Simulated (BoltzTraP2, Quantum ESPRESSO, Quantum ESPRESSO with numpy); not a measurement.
## What limits the mobility in GaN

Aim: how strongly do carriers in GaN couple to the lattice, and what mobility can be expected?

Program: Quantum ESPRESSO 7.5. Level of theory: DFT PBEsol, scalar-relativistic, plane waves, PseudoDojo norm-conserving pseudopotentials. Results are calculated unless marked as measured.

### Step 1. Set-up

Symmetry: F-43m, No. 216, cubic system. The conventional cell has a = 4.507 Å, b = 4.507 Å, c = 4.507 Å, α = 90.00°, β = 90.00°, γ = 90.00°. Nearest to Ga lie 4 N at 1.95 Å. N has 4 Ga at 1.95 Å nearest. Farther neighbours and most contacts between anions are not listed.

### Step 2. Ground state

The self-consistent density of the unstrained cell, on which its band runs build.

Input file scf.in:

```
&CONTROL
  calculation = 'scf'
  prefix      = 'x'
  outdir      = './tmp'
  pseudo_dir  = './pseudo'
  tprnfor     = .true.
  tstress     = .true.
/
&SYSTEM
  ibrav       = 0
  nat         = 2
  ntyp        = 2
  ecutwfc     = 84.0
  occupations = 'fixed'
  nbnd        = 11
/
&ELECTRONS
  conv_thr         = 1.0d-12
  mixing_beta      = 0.7
  electron_maxstep = 100
/
ATOMIC_SPECIES
 Ga     69.7230  Ga.upf
 N      14.0070  N.upf
CELL_PARAMETERS angstrom
     0.000000000    2.253501000    2.253501000
     2.253501000    0.000000000    2.253501000
     2.253501000    2.253501000    0.000000000
ATOMIC_POSITIONS crystal
 Ga     0.000000000   0.000000000   0.000000000
 N      0.250000000   0.250000000   0.250000000
K_POINTS automatic
 10 10 10 0 0 0
```

Run with:

```
$ OMP_NUM_THREADS=1 mpirun -n 8 pw.x -nk 8 -in scf.in > scf.out
```

The log of the run:

```text
Program PWSCF v.7.5

     This program is part of the open-source Quantum ESPRESSO suite
     for quantum simulation of materials; please cite
         "P. Giannozzi et al., J. Phys.:Condens. Matter 21 395502 (2009);
         "P. Giannozzi et al., J. Phys.:Condens. Matter 29 465901 (2017);
         "P. Giannozzi et al., J. Chem. Phys. 152 154105 (2020);
     in publications or presentations arising from this work. More details at

     Message from routine setup:
[...]
Total force =     0.000000     Total SCF correction =     0.000000

     Computing stress (Cartesian axis) and pressure

          total   stress  (Ry/bohr**3)                   (kbar)     P=       -9.31
  -0.00006328  -0.00000000  -0.00000000           -9.31       -0.00       -0.00
  -0.00000000  -0.00006328  -0.00000000           -0.00       -9.31       -0.00
  -0.00000000   0.00000000  -0.00006328           -0.00        0.00       -9.31

     Writing all to output data dir ./tmp/x.save/ :
     XML data file, charge density, pseudopotentials, collected wavefunctions

   JOB DONE.
[key lines of the parts left out:]
!    total energy              =    -173.46066011 Ry
convergence has been achieved in  14 iterations
```

It took 9 s on 8 MPI ranks of AMD EPYC 7R43, shared host; peak memory 0.08 GiB; 68 s of CPU time.

This step gave:

```
free energy                  : -2360.0525 eV
energy per atom              : -1180.0263 eV
volume per atom              : 11.44 Å³
pressure                     : -0.931 GPa
gap on the ground-state mesh : 1.705 eV
```

At this level the gap is 1.71 eV on the k-mesh of the self-consistent run, which can miss the band edges.

### Step 3. Effective masses

The curvature is taken from levels at small steps around each extremum, in 13 directions and at two step lengths.

Input file bands.in:

```
&CONTROL
  verbosity = 'high'
  calculation = 'bands'
  prefix      = 'x'
  outdir      = './tmp'
  pseudo_dir  = './pseudo'
/
&SYSTEM
  nbnd = 17
  ibrav       = 0
  nat         = 2
  ntyp        = 2
  ecutwfc     = 84.0
  occupations = 'fixed'
/
&ELECTRONS
  diago_full_acc = .true.
  diago_thr_init = 1.0d-9
  conv_thr         = 1.0d-12
  mixing_beta      = 0.7
  electron_maxstep = 100
/
ATOMIC_SPECIES
 Ga     69.7230  Ga.upf
 N      14.0070  N.upf
CELL_PARAMETERS angstrom
     0.000000000    2.253501000    2.253501000
     2.253501000    0.000000000    2.253501000
     2.253501000    2.253501000    0.000000000
ATOMIC_POSITIONS crystal
 Ga     0.000000000   0.000000000   0.000000000
 N      0.250000000   0.250000000   0.250000000
K_POINTS crystal
 106
   0.000000000  0.000000000  0.000000000 1
   0.000000000  0.002869247  0.002869247 1
   0.002869247  0.000000000  0.002869247 1
   0.002869247  0.002869247  0.000000000 1
   0.002028864  0.002028864  0.004057727 1
  -0.002028864  0.002028864  0.000000000 1
   0.002028864  0.004057727  0.002028864 1
  -0.002028864  0.000000000  0.002028864 1
      [... 98 more points cut here ...]
```

Run with:

```
$ OMP_NUM_THREADS=1 mpirun -n 8 pw.x -nk 8 -in bands.in > bands.out
```

The log of the run:

```text
[banner, memory and clock lines left out]
Program PWSCF v.7.5

     Atomic positions and unit cell read from directory:
     ./tmp/x.save/

     Message from routine setup:
     using ibrav=0 with symmetry is DISCOURAGED, use correct ibrav instead

     G-vector sticks info

     bravais-lattice index     =            0
     lattice parameter (alat)  =       6.0224  a.u.
     unit-cell volume          =     154.4542 (a.u.)^3
     number of atoms/cell      =            2
     number of atomic types    =            2
     number of electrons       =        18.00
[...]
k = 0.0041-0.0000 0.0000 (  1989 PWs)   bands (ev):

    -5.4495  -3.0922  -3.0922  -3.0922  -2.7794  -2.7794  10.4540  10.4553
[...]
29.1287

          k =-0.0000 0.0041 0.0000 (  1989 PWs)   bands (ev):

[...]
29.1287

          k =-0.0000-0.0000 0.0041 (  1989 PWs)   bands (ev):

[...]
29.1287

     [... levels at further points cut ...]
          k = 0.0088-0.0088-0.0088 (  1989 PWs)   bands (ev):

    -5.4479  -3.0920  -3.0920  -3.0916  -2.7795  -2.7795  10.4298  10.4538
    10.4538  12.1826  20.6922  20.7047  20.7047  27.8562  29.0712  29.0712
    29.1152

     XML data file, pseudopotentials, collected wavefunctions
```

Wall time 6.7 s (8 MPI ranks); peak memory 0.08 GiB.

Numbers from this step:

```yaml
gap: 1.705 eV
least_direct_gap_at_the_extrema: 1.705 eV
```

Principal masses from central differences at 0.008 and 0.03 1/Å; none where several bands meet, where no mass tensor could be fitted or where the gap at the point is too small for a parabola; 0.04 and 0.08 1/Å away from Γ, where the plane-wave count jumps with k. Band extrema:

| band | point | k1 | k2 | k3 | valleys in the zone | degeneracy | E - E_VBM (eV) | direct gap there (eV) | m1 (m_e) | m2 (m_e) | m3 (m_e) | DOS mass of one valley (m_e) | conductivity mass (m_e) | non-parabolicity (1/eV) |
| --- | --- | --- | --- | --- | --- | --- | --- | --- | --- | --- | --- | --- | --- | --- |
| conduction | Γ | 0 | 0 | 0 | 1 | 1 | 1.705 | 1.705 | 0.154 | 0.154 | 0.154 | 0.154 | 0.154 | - |
| valence | Γ | 0 | 0 | 0 | 1 | 3 | 0 | 1.705 | - | - | - | - | - | - |

The refined gap is 1.705 eV, within a few meV of the value on the ground-state mesh. The valence top is threefold here, which spin–orbit coupling would split.

### Step 4. Linear response at Γ

Polar scattering is set by the two dielectric constants and the longitudinal optical modes, which linear response at the zone centre gives.

Input file ph.in:

```
phonons
&INPUTPH
  prefix = 'x'
  outdir = './tmp'
  fildyn = 'g.dyn'
  tr2_ph = 1.0d-16
  epsil  = .true.
/
0.000000000 0.000000000 0.000000000
```

scf.in is that of step 2.

Run with:

```
$ OMP_NUM_THREADS=1 mpirun -n 8 ph.x -nk 8 -in ph.in > ph.out
```

The log of the run:

```text
[banner, memory and clock lines left out]
Program PHONON v.7.5

     ./tmp/x.save/

     IMPORTANT: XC functional enforced from input :
     Exchange-correlation= PBESOL
                           (   1   4  10   8   0   0   0)
     Any further DFT definition will be discarded
     Please, verify this is what you really want

     G-vector sticks info

     Reading collected, re-writing distributed wavefunctions in ./tmp/

     Number and degeneracy of irreps per q-point
       N         xq(1)         xq(2)         xq(3)   N irreps
[...]
freq (    1) =      -0.550049 [THz] =     -18.347673 [cm-1]
     freq (    2) =      -0.550049 [THz] =     -18.347673 [cm-1]
     freq (    3) =      -0.550049 [THz] =     -18.347673 [cm-1]
     freq (    4) =      15.931446 [THz] =     531.415833 [cm-1]
     freq (    5) =      15.931446 [THz] =     531.415833 [cm-1]
     freq (    6) =      15.931446 [THz] =     531.415833 [cm-1]
 **************************************************************************

     Mode symmetry, T_d (-43m)  point group:

     freq (   1-   3) =        -18.3  [cm-1]   --> T_2  G_15 P_4   I+R
     freq (   4-   6) =        531.4  [cm-1]   --> T_2  G_15 P_4   I+R
```

Run time: 63 s. Hardware: 8 MPI ranks; peak memory 0.27 GiB; 8.3 min of CPU time.

Numbers from this step:

- Γ frequencies: -18.35, -18.35, -18.35, 531.4, 531.4, 531.4 cm⁻¹ (negative: imaginary), no sum rule, no LO-TO term
- Γ symmetry: T_2 G_15 P_4 I+R, T_2 G_15 P_4 I+R, T_2 G_15 P_4 I+R, T_2 G_15 P_4 I+R, T_2 G_15 P_4 I+R, T_2 G_15 P_4 I+R

ε∞:

```
6.11 0.00 0.00
0.00 6.11 0.00
0.00 0.00 6.11
```

Born charge (rows field, columns displacement), before the sum rule (e), principal values of the symmetric part by kind of site:

```csv
atom,atoms with these values,low,middle,high,mean
Ga1,1,2.68,2.68,2.68,2.68
N2,1,-2.68,-2.68,-2.68,-2.68
```

In full for N2:

```
-2.68  0.00  0.00
 0.00 -2.68  0.00
 0.00  0.00 -2.68
```

Normalised displacements of the dynamical-matrix file; no sum rule. Modes at Γ, with each element's share of the kinetic energy (negative means imaginary):

```
mode  frequency (cm⁻¹)          symmetry  Ga %  N %
   1             -18.3  T_2 G_15 P_4 I+R    83   17
   2             -18.3  T_2 G_15 P_4 I+R    83   17
   3             -18.3  T_2 G_15 P_4 I+R    83   17
   4             531.4  T_2 G_15 P_4 I+R    17   83
   5             531.4  T_2 G_15 P_4 I+R    17   83
   6             531.4  T_2 G_15 P_4 I+R    17   83
```

Displacements in mode 1 (-18.3 cm⁻¹), the largest set to 1:
```
Ga1  0.85 -1.00  0.07
N2   0.85 -1.00  0.07
```

Displacements in mode 6 (531.4 cm⁻¹), the largest set to 1:
```
Ga1 -0.04  0.20  0.00
N2   0.22 -1.00  0.00
```

The three lowest modes stand at up to 18 cm⁻¹ in size, where pure translations would give zero.

### Step 5. dynmat.x

The dynamical matrix is diagonalised with the sum rule, and the modes' dipoles give the ionic part of the static constant.

Input file dynmat.in:

```
&INPUT
  fildyn = 'g.dyn'
  asr    = 'simple'
  fileig = 'dynmat.eig'
  lperm  = .true.
/
```

Run with:

```
$ dynmat.x -in dynmat.in > dynmat.out
```

The log of the run:

```text
[banner, memory and clock lines left out]
Program DYNMAT v.7.5

     Reading Dynamical Matrix from file g.dyn
     ...Force constants read
     ...epsilon and Z* read
     A direction for q was not specified:TO-LO splitting will be absent

     Polarizability (A^3 units)
     multiply by 0.369742 for Clausius-Mossotti correction
         9.313959    0.000000    0.000000
         0.000000    9.313959    0.000000
         0.000000    0.000000    9.313959

     IR activities are in (D/A)^2/amu units

# mode   [cm-1]    [THz]      IR
    1     -0.00   -0.0000    0.0000
    2     -0.00   -0.0000    0.0000
    3     -0.00   -0.0000    0.0000
    4    532.11   15.9523   14.1787
    5    532.11   15.9523   14.1787
    6    532.11   15.9523   14.1787

Electronic dielectric permittivity tensor (relative, adimensional)
[...]
... with zone-center polar mode contributions
[...]
-0.000000   10.780188    0.000000
         0.000000    0.000000   10.780188
```

Elapsed: 0.83 s, on 1 thread; peak memory 0.27 GiB.

Numbers from this step:

```yaml
frequencies: 0, 0, 0, 532.1, 532.1, 532.1 cm⁻¹
```

Unit eigenvectors of the mass-weighted matrix after the sum rule; no LO-TO term. Modes at Γ, with each element's share of the kinetic energy:

| mode | frequency (cm⁻¹) | symmetry | Ga % | N % |
| --- | --- | --- | --- | --- |
| 1 | 0.0 | T_2 G_15 P_4 I+R | 83 | 17 |
| 2 | 0.0 | T_2 G_15 P_4 I+R | 83 | 17 |
| 3 | 0.0 | T_2 G_15 P_4 I+R | 83 | 17 |
| 4 | 532.1 | T_2 G_15 P_4 I+R | 17 | 83 |
| 5 | 532.1 | T_2 G_15 P_4 I+R | 17 | 83 |
| 6 | 532.1 | T_2 G_15 P_4 I+R | 17 | 83 |

Displacements in mode 4 (532.1 cm⁻¹), the largest set to 1:
```
Ga1  0.07 -0.20  0.00
N2  -0.33  1.00  0.00
```

Each mode apart, no LO-TO term. Infrared lines, with heights relative to the strongest:

| position (cm⁻¹) | lines merged | label | IR intensity, relative |
| --- | --- | --- | --- |
| 532 | 3 | T_2 G_15 P_4 I+R | 100 |

ε₀ (ions relaxed, fixed cell):

```
10.78  0.00  0.00
 0.00 10.78  0.00
 0.00  0.00 10.78
```

The highest mode in this list at Γ, 532.1 cm⁻¹, is mostly motion of N (83 % of the kinetic energy). The strongest infrared line lies at 532 cm⁻¹ (T_2 G_15 P_4 I+R).

### Step 6. Zone-centre modes with the field of longitudinal waves

Input file dynmat.in:

```
&INPUT
  fildyn = 'g.dyn'
  asr    = 'simple'
  fileig = 'dynmat.eig'
  q(1)   = 1.0
  q(2)   = 0.0
  q(3)   = 0.0
/
```

Run with:

```
$ dynmat.x -in dynmat.in > dynmat.out
```

The log of the run:

```text
[banner, memory and clock lines left out]
Program DYNMAT v.7.5

     Reading Dynamical Matrix from file g.dyn
     ...Force constants read
     ...epsilon and Z* read

     Polarizability (A^3 units)
     multiply by 0.369742 for Clausius-Mossotti correction
         9.313959    0.000000    0.000000
         0.000000    9.313959    0.000000
         0.000000    0.000000    9.313959

     IR activities are in (D/A)^2/amu units

# mode   [cm-1]    [THz]      IR
    1     -0.00   -0.0000    0.0000
    2      0.00    0.0000    0.0000
    3      0.00    0.0000    0.0000
    4    532.11   15.9523   14.1787
    5    532.11   15.9523   14.1787
    6    706.58   21.1827   14.1787
```

Elapsed: 0.85 s, on 1 thread; peak memory 0.27 GiB.

Numbers from this step:

```yaml
frequencies: 0, 0, 0, 532.1, 532.1, 706.6 cm⁻¹
```

### Step 7. Polaron and mobility models

The masses and dielectric data now enter closed formulas: Feynman's polaron for polar coupling.

This step: DFT PBEsol, scalar-relativistic, plane waves, PseudoDojo norm-conserving pseudopotentials (Quantum ESPRESSO with numpy post-processing).

This step gave:

- electron hydrogenic level: 18.1 meV, effective-mass donor or acceptor, conductivity mass and static constant
- electron bohr radius: 37 Å
- hole hydrogenic level: 106 meV, effective-mass donor or acceptor, conductivity mass and static constant
- hole bohr radius: 6.31 Å
- Fröhlich estimate of the gap shift: -121.4 meV, zero-point, weak-coupling estimate
- Wannier exciton binding: 48, 15.4 meV, with eps_inf and with eps_static

Isotropic Froehlich model, one effective LO mode; binding, v, w, mass and radius near 0 K, while the mobility takes v and w at 300 K. Polarons, by row:

```csv
carrier,Froehlich alpha,alpha hw (meV),Feynman binding energy (meV),v,w,model mass v²/w² (band masses),radius (Å),Hellwarth mobility at 300 K (cm²/Vs)
electron,0.347,30.4,30.6,2.98,2.9,1.06,73.2,1230
hole,1.04,91,92.6,3.06,2.81,1.19,13.9,60.2
```

Polar modes alone. Electron mobility, Hellwarth polaron against temperature:

```
temperature (K)  electron mobility, Hellwarth polaron (cm²/Vs)
            100                                          4.2e5
            150                                          20400
            200                                           4820
            300                                           1230
            400                                            638
            500                                            435
            700                                            280
```

Polar modes alone. Table of hole mobility, Hellwarth polaron by temperature:

| temperature (K) | hole mobility, Hellwarth polaron (cm²/Vs) |
| --- | --- |
| 100 | 20600 |
| 150 | 1000 |
| 200 | 237 |
| 300 | 60.2 |
| 400 | 31.4 |
| 500 | 21.4 |
| 700 | 13.9 |

Formulas: α = (e²/4πε₀ħ)(1/ε∞ − 1/ε₀)√(m/2ħω) with the density-of-states mass of one valley; Feynman's variational v and w at temperature (Ōsaka), with Hellwarth's mobility on the conductivity mass; acoustic rate ∝ D² kT g(E)/C; Brooks–Herring impurities; elastic rates added at each energy, and the polar term solved with its in-scattering on Rode's ladder of energies E ± ħω; hydrogenic level 13.6 eV · m/ε₀² on the conductivity mass.

The models took:

| Item | Value |
| --- | --- |
| masses from | DFT PBEsol, scalar-relativistic, plane waves, PseudoDojo norm-conserving pseudopotentials  |
| coupling from | DFT PBEsol, scalar-relativistic, plane waves, PseudoDojo norm-conserving pseudopotentials  |
| ε∞ | 6.114  |
| ε static | 10.78  |
| LO energy | 87.6 meV, effective (Hellwarth-Biaggio B) |
| electron DOS mass | 0.154 m_e, one valley and band |
| electron conductivity mass | 0.154 m_e |
| electron valleys or bands | 1  |
| hole DOS mass | 1.38 m_e, one valley and band |
| hole conductivity mass | 0.904 m_e |
| hole valleys or bands | 3  |

### Step 8. Results

| Item | Value |
| --- | --- |
| electron polaron | α = 0.347, binding 30.6 meV, Hellwarth mobility (polar modes) 1230 cm²/Vs at 300 K |
| hole polaron | α = 1.04, binding 92.6 meV, Hellwarth mobility (polar modes) 60.2 cm²/Vs at 300 K |
| electron hydrogenic level | 18.1 meV, effective-mass donor or acceptor, conductivity mass and static constant |
| electron bohr radius | 37 Å |
| hole hydrogenic level | 106 meV, effective-mass donor or acceptor, conductivity mass and static constant |
| hole bohr radius | 6.31 Å |
| Fröhlich estimate of the gap shift | -121.4 meV, zero-point, weak-coupling estimate |
| Wannier exciton binding | 48, 15.4 meV, with eps_inf and with eps_static |

What this shows: The electron couples weakly to the polar modes (α under 1), and a band picture holds. The hole couples with intermediate strength, and forms a large polaron of raised mass. No relaxation-time mobility is given for the electron: no elastic constants were obtained for the acoustic part. No relaxation-time mobility is given for the hole: no elastic constants were obtained for the acoustic part. The continuum model cannot tell whether a carrier traps itself on a few atoms, as holes do in many halides and oxides. These are closed-form models on parabolic, isotropic bands, good for trends. They leave out intervalley, optical deformation and piezoelectric scattering, so where polar coupling is weak the mobilities can be several times too high, for holes up to ten times. Semilocal functionals usually give gaps that are too small, and light masses that are too light along with them. Spin–orbit coupling is left out, which can shift and split bands of the heavier elements.

[Launcher and loader lines and one remark on files are left out of these logs.]

[Logs are printed without paths, hosts, clocks, repeated set-up lines and the standing remarks that a program may print on its own settings, such as how far it seeks lower states.]

[Hosts, paths, dates, database ids (printed as entryN), source tags and the programs' standing remarks are cut or masked in the printed files.]
